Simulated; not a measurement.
# The vacancy V_Na in NaCl (Fm-3m) at charge +1, part 2 of 2

How does the lattice of NaCl (Fm-3m) respond to V_Na at charge +1, and which states lie at the filling edge? The model is a cell of 54 host atoms with 1 Na taken out.

Plane-wave PAW DFT, PBEsol; relaxation and single points of a defect supercell at fixed charge in a uniform background.

So far: Set-up; Relaxing the atoms, PBEsol.

### 3. Single point

Level of this step: plane-wave PAW DFT, PBEsol; single point of a charged defect supercell on the structure relaxed with PBEsol; PAW set soft_1.

The relaxed structure is kept and the sampling changed to a 2×2×2 shifted mesh. This run also reports how far each state near the gap is spread.

The sampling is now a 2×2×2 shifted mesh.

The input, qp1.point/input.yaml:

```yaml
crystal:
  checkpoint: "../qp1.relax_smeared.run"
  host: checkpoint
total_charge: 1
basis:
  ecutwfc: 420
  xc_grid: 2
hamiltonian:
  xc: pbesol
  pseudopotentials: { kind: paw, paw: { folder: soft_1 }, xc_functional: pbe }
kpoints:
  mp_grid: { grid: [2, 2, 2], shift: [0.5, 0.5, 0.5] }
scf:
  occupations: { method: fermi_dirac, width: 0.01 }
  max_iter: 60
output:
  forces: true
  eigenvalues: true
  charged_corrections:
    epsilon: 2.56
    static_epsilon: 6.02
    defect_position: [0.666667, 0.666667, 0.333333]
  eigenstates: { localisation: true }
  populations: true
  band_densities: [{ bands: [v1, v1] }, { bands: [c1, c1] }]
  write_density: true
  write_potential: true
  volumetric_format: npy
  elf: true
checkpoint:
  read: "../qp1.relax_smeared.run"
  write: "../qp1.point.run"
  compress: false
  write_wavefunctions: false
  write_every: 100000
```

Run with:

```bash
$ dft run input.yaml --threads 4 --pin off --max-ram 15073MiB --backend cpu --events-out ev --progress --plain --runs-dir out
```

Numbers of over 12 decimals in the logs are rounded to 6 here.

The program printed:

```text
[...]
crystal.checkpoint: the structure is that of <dir>, a `relax` run, at its step 4: its result, under pbesol at a charge of 1 e; 53 atoms read, 0 with a starting moment; crystal.structure_sha256 for this input is
[...]
Crystal: 53 atoms, lattice volume = 1186.628 Å³
Basis set: ecut = 420 eV, 23289 PW (Γ), exchange–correlation on 160×160×160 points (8 copies of the dense FFT grid, shifted against one another)
Bands: 264, of which v1, the nominal top of the filled ones, is band 211 counted from 1 (210 counted from 0)
Symmetry: 1 space group operations
[...]
k-points: 4 of 8 (time reversal used)
[...]
SCF iter  14: F=-67107.794784 eV  HF=-67107.794784 eV  |F-HF|=5.38e-8  |Δ(HF+E_count)|=   4.02e-8  Δρ=1.43e-6  dr2=6.27e-8  ethr=2.37e-11  ⟨swp⟩=15.8  Hψ=7621  notcnv=0
SCF 1 converged in 14 iterations: F = -67107.794784 eV  dr2 = 6.27e-8
[...]
SCF converged after 14 iterations
Free energy (F): -67107.794784 eV
[...]
Internal energy: -67107.773649 eV  (E = F + TS)
E sigma→0 (E₀):  -67107.784217 eV
Entropy (-TS):   -0.021135 eV (-0.399 meV/atom)
Fermi energy:    0.891496 eV
[...]
--- Forces (eV/Å), atoms counted from 1 ---
  atom   1  Na    -0.00756007    -0.00911996     0.02542758
  atom   2  Cl     0.00004088     0.00294156    -0.00279176
  [... 6 atoms left out ...]
  atom   9  Na    -0.00825202     0.00578426    -0.00208337
  [... 11 atoms left out ...]
  atom  21  Na     0.00772705    -0.00700800     0.00133164
  [... 6 atoms left out ...]
  atom  28  Cl    -0.00456272    -0.00784643     0.01046051
  [... 3 atoms left out ...]
  atom  32  Cl     0.00047599     0.01301789    -0.00207285
  [... 1 atom left out ...]
  atom  34  Cl    -0.00911129     0.00023821     0.00044646
  atom  35  Na     0.00481202     0.00220302    -0.00544053
  [... 8 atoms left out ...]
  atom  44  Cl     0.00927680     0.00078744    -0.00498131
  [... 1 atom left out ...]
  atom  46  Cl     0.00203897    -0.01078854     0.00672036
  atom  47  Na    -0.00003810     0.00673818    -0.00771699
  [... 2 atoms left out ...]
  atom  50  Cl     0.00282557     0.00391819    -0.00635109
  [... 3 atoms left out ...]
  max |Σ_I F_I| component: 1.05e-5 eV/Å
--- Charged-cell corrections in eV (Makov–Payne, q = +1.000 e, ε = 2.560 of the electrons, 6.020 with the ions) ---
[...]
E_corr1          = +0.767273  (monopole, q²α_M/2εL)
  F Makov-Payne    = n/a  (the rows are of the electrons' constant alone; dft place-levels tells what screens the charge)
[...]
--- Band table (eV) ---
[...]
[... further k-points left out ...]
--- Löwdin populations: 53 sites ---
  site symbol       q [e]
     0     Na      8.3135
     1     Cl      7.5980
  [... 6 atoms left out ...]
     8     Na      8.3065
  [... 11 atoms left out ...]
    20     Na      8.3064
  [... 6 atoms left out ...]
    27     Cl      7.5476
  [... 3 atoms left out ...]
    31     Cl      7.5488
  [... 1 atom left out ...]
    33     Cl      7.5484
    34     Na      8.3066
  [... 8 atoms left out ...]
    43     Cl      7.5483
  [... 1 atom left out ...]
    45     Cl      7.5483
    46     Na      8.3066
  [... 2 atoms left out ...]
    49     Cl      7.5481
  [... 3 atoms left out ...]
  spilling = 0.002266 (of n_electrons = 422.000000)
--- Band densities, each state counted as filled ---
  window                                       electrons  max residual (eV)  cut levels
  bands: [v1, v1]                               2.000000             4.9e-8           1
  bands: [c1, c1]                               2.000000             4.9e-8           1
```

It took 75 s on 4 threads of Intel Xeon Platinum 8559C (Emerald Rapids), shared host; peak memory 5.2 GiB; 4.5 min of CPU time.

Under PBEsol at a 2×2×2 shifted mesh the largest force component on this structure is 0.03 eV/Å.

States next to the filling edge at the first k-point, on the run's own zero (eigenstates.tsv). The participation number counts the atoms that a state is spread over, of 53; bands count from 0.

```csv
spin,band,energy (eV),occupation,participation,largest share on,share
both,204,0.711,2.00,21.1,Cl28,0.07
both,205,0.759,2.00,25.3,Cl36,0.06
both,206,0.759,2.00,25.2,Cl22,0.06
both,207,0.788,2.00,20.9,Cl28,0.08
both,208,0.851,1.97,11.2,Cl46,0.15
both,209,0.852,1.96,11.1,Cl50,0.18
both,210,0.927,0.06,25.3,Cl44,0.07
both,211,0.927,0.05,25.3,Cl28,0.07
both,212,6.322,0.00,52.2,Na3,0.02
both,213,7.554,0.00,52.5,Na5,0.02
both,214,8.040,0.00,48.8,Cl10,0.03
```

Valence electrons by atom (Löwdin), nearest atoms first, with the excess over far atoms of the same element, which can also hold differences between inequivalent host sites (the log counts sites from 0):

```csv
atom,distance from the centre (Å),electrons,excess
Cl28,2.89,7.548,-0.055
Cl34,2.90,7.548,-0.055
Cl50,2.90,7.548,-0.055
Cl32,2.90,7.549,-0.054
Cl44,2.90,7.548,-0.055
Cl46,2.90,7.548,-0.055
Na21,3.91,8.306,-0.004
Na35,3.91,8.307,-0.004
```

ELF in the ac plane at fractional y = 0.667, through the centre, with atoms of Na within 0.45 Å of it. It is the smooth field of the valence electrons, not physical close to the nuclei.

Values, 13 rows by 16 columns, each cell a mean:
```
0.46 0.18 0.05 0.10 0.13 0.41 0.38 0.03 0.11 0.08 0.33 0.47 0.06 0.08 0.08 0.24
0.03 0.04 0.05 0.22 0.14 0.03 0.05 0.03 0.17 0.21 0.04 0.04 0.03 0.10 0.23 0.07
0.04 0.21 0.14 0.04 0.05 0.03 0.15 0.19 0.04 0.05 0.03 0.09 0.23 0.08 0.04 0.03
0.27 0.09 0.13 0.03 0.32 0.35 0.10 0.13 0.05 0.20 0.40 0.16 0.11 0.09 0.08 0.44
0.48 0.21 0.04 0.04 0.24 0.44 0.42 0.02 0.05 0.12 0.44 0.50 0.06 0.05 0.05 0.38
0.15 0.07 0.06 0.23 0.10 0.12 0.15 0.02 0.16 0.14 0.07 0.18 0.03 0.12 0.22 0.06
0.05 0.16 0.08 0.08 0.08 0.03 0.10 0.09 0.04 0.08 0.02 0.05 0.13 0.05 0.10 0.06
0.11 0.15 0.18 0.03 0.20 0.21 0.08 0.16 0.05 0.01 0.01 0.03 0.15 0.09 0.06 0.28
0.46 0.12 0.04 0.02 0.35 0.44 0.34 0.02 0.02 0.01 0.00 0.00 0.01 0.02 0.08 0.48
0.33 0.13 0.07 0.18 0.08 0.26 0.28 0.03 0.13 0.08 0.01 0.00 0.01 0.09 0.12 0.12
0.03 0.08 0.05 0.15 0.13 0.03 0.07 0.05 0.09 0.14 0.03 0.04 0.05 0.04 0.15 0.07
0.05 0.19 0.18 0.03 0.08 0.06 0.13 0.22 0.05 0.06 0.10 0.05 0.20 0.08 0.03 0.12
0.40 0.08 0.07 0.02 0.43 0.43 0.18 0.06 0.04 0.25 0.48 0.33 0.05 0.05 0.11 0.51
```
Columns run along a (11.9 Å), rows up along c (11.9 Å). Atoms in or near the plane, at fractional coordinates: Na at (0.00, 0.00), Na at (0.00, 0.33), Na at (0.00, 0.67), Na at (0.33, 0.00), Na at (0.34, 0.33), Na at (0.34, 0.66), Na at (0.67, 0.00), Na at (0.67, 0.66).

Valence density in the ac plane at fractional y = 0.667, through the centre, with atoms of Na within 0.45 Å of it. It is the smooth field of the valence electrons, not physical close to the nuclei.

Ten steps, logarithmic in the rise over the least value, from '0' (0 e/Å³) to '9' (18 e/Å³), each cell a mean:
```
873000000269840000002688410000026
331000000013420000000133200000001
000000000000000000000000000000000
000000000000000000000000000000000
000000000000000000000000000000000
000000000000000000000000000000011
520000001465200000014641000000146
972000001599720000016996200000169
984000000269851000002798400000026
342000000014431000000144200000001
000000000000000000000000000000000
000000000000000000000000000000000
000000000000000000000000000000000
000000000110000000000000000000010
510000001465200000000000000000256
962000001599720000000000000000169
973000000269841000000000000000027
342000000013421000000000000000001
000000000000000000000000000000000
000000000000000000000000000000000
000000000000000000000000000000000
000000000110000000001100000000011
520000001465200000015752000000257
962000001699720000015997200000169
```
Columns run along a (11.9 Å), rows up along c (11.9 Å). Atoms in or near the plane, at fractional coordinates: Na at (0.00, 0.00), Na at (0.00, 0.33), Na at (0.00, 0.67), Na at (0.33, 0.00), Na at (0.34, 0.33), Na at (0.34, 0.66), Na at (0.67, 0.00), Na at (0.67, 0.66).

Electrostatic potential energy in the ac plane at fractional y = 0.667, through the centre, with atoms of Na within 0.45 Å of it. With pseudopotentials it is smooth inside the atoms' cores, unlike the true potential.

Values in eV, 13 rows by 16 columns, each cell a mean:
```
-33  -1   6   7   0 -33 -15   5   7   5 -19 -27   3   7   6  -9
  5   5   7   7   7   5   5   6   7   7   6   5   6   7   7   7
  7   7   7   6   5   6   7   7   7   6   6   7   7   7   6   5
-13   5   7   5 -10 -21   3   7   6  -3 -26  -2   7   7   2 -24
-54  -3   6   6  -8 -56 -22   5   7   1 -45 -39   4   7   5 -25
  1   3   6   7   6   2   0   5   8   7   4  -1   4   7   7   5
  7   7   7   7   6   7   7   7   8   9   8   8   7   7   7   7
  1   7   7   5  -3  -4   6   8   9   9   9   9   8   7   3  -7
-50   1   7   6 -15 -62 -16   6   8   9   9   9   9   8   3 -43
-15   0   6   7   5 -10  -8   5   8   9   9   9   9   8   7   1
  6   6   7   7   7   7   6   7   7   7   8   9   9   8   7   7
  5   7   7   6   3   4   7   7   6   3   2   6   8   7   4   1
-33   4   7   5 -21 -46  -4   7   6  -5 -51 -19   6   7   2 -43
```
Columns run along a (11.9 Å; values clipped at the 3rd and 97th percentile), rows up along c (11.9 Å). Atoms in or near the plane, at fractional coordinates: Na at (0.00, 0.00), Na at (0.00, 0.33), Na at (0.00, 0.67), Na at (0.33, 0.00), Na at (0.34, 0.33), Na at (0.34, 0.66), Na at (0.67, 0.00), Na at (0.67, 0.66).

From the caveats of place-levels on the PBEsol run of this state at a 2×2×2 shifted mesh, each cut to its opening words:

- charge +1: it parts from the run at its places by a charge that spreads by about 3.9 Å along one vector (1.7 Å or more is wide), by its potential at epsilon 2.56, taken [...]
- charge +1: its alignment with the host at atomic sites is doubtful: the cell is too small to show whether the defect's potential has decayed: take a larger one

### 4. Results

| Quantity | Value |
| --- | --- |
| charge | +1 |
| total moment | none, the run has no spin polarisation |
| energy gained in the first finished relaxation of this state as set up | 0.21 eV, from the randomly displaced start |
| largest displacement from the ideal sites | 0.10 Å |
| atoms nearest to the centre | Cl 2.89, Cl 2.90, Cl 2.90, Cl 2.90, Cl 2.90, Cl 2.90 Å |
| states at the filling edge | filled in part |

What this shows: At charge +1 the cell relaxes by 0.21 eV from its start (a figure that depends in part on that start) in its first finished relaxation; after the last one (PBEsol) atoms stand up to 0.10 Å from the ideal sites. place-levels (PBEsol) holds charge +1 at 2 μB (lowest) and 0 μB (0.00 eV over the lowest), and puts (+1/0) at 0.00 eV (with band filling) above the valence top, with a gap of 5.01 eV. The energy fell by 0.205 eV from the randomly displaced start; against the sites as typed, Cl32 ends farthest off, by 0.10 Å, once the mean shift is taken out. Under PBEsol at a 2×2×2 shifted mesh, some levels at the filling edge are filled in part, under a smearing of 0.01 eV. Fixed occupations did not converge here, and a width of 0.01 eV did. Keep in mind: PBEsol makes the gap too small and tends to spread out bound carriers.

[Logs are printed without paths, hosts, clocks, repeated set-up lines and the standing remarks that a program may print on its own settings, such as how far it seeks lower states.]

[Hosts, paths, dates, database ids (printed as entryN), source tags and the programs' standing remarks are cut or masked in the printed files.]

[A defect's name tells the site on which it was built; relaxed atoms can leave that site.]

[For some hosts the program warned that the k-mesh of the response run may be too coarse for force constants and the static dielectric constant; such warnings are not shown here.]
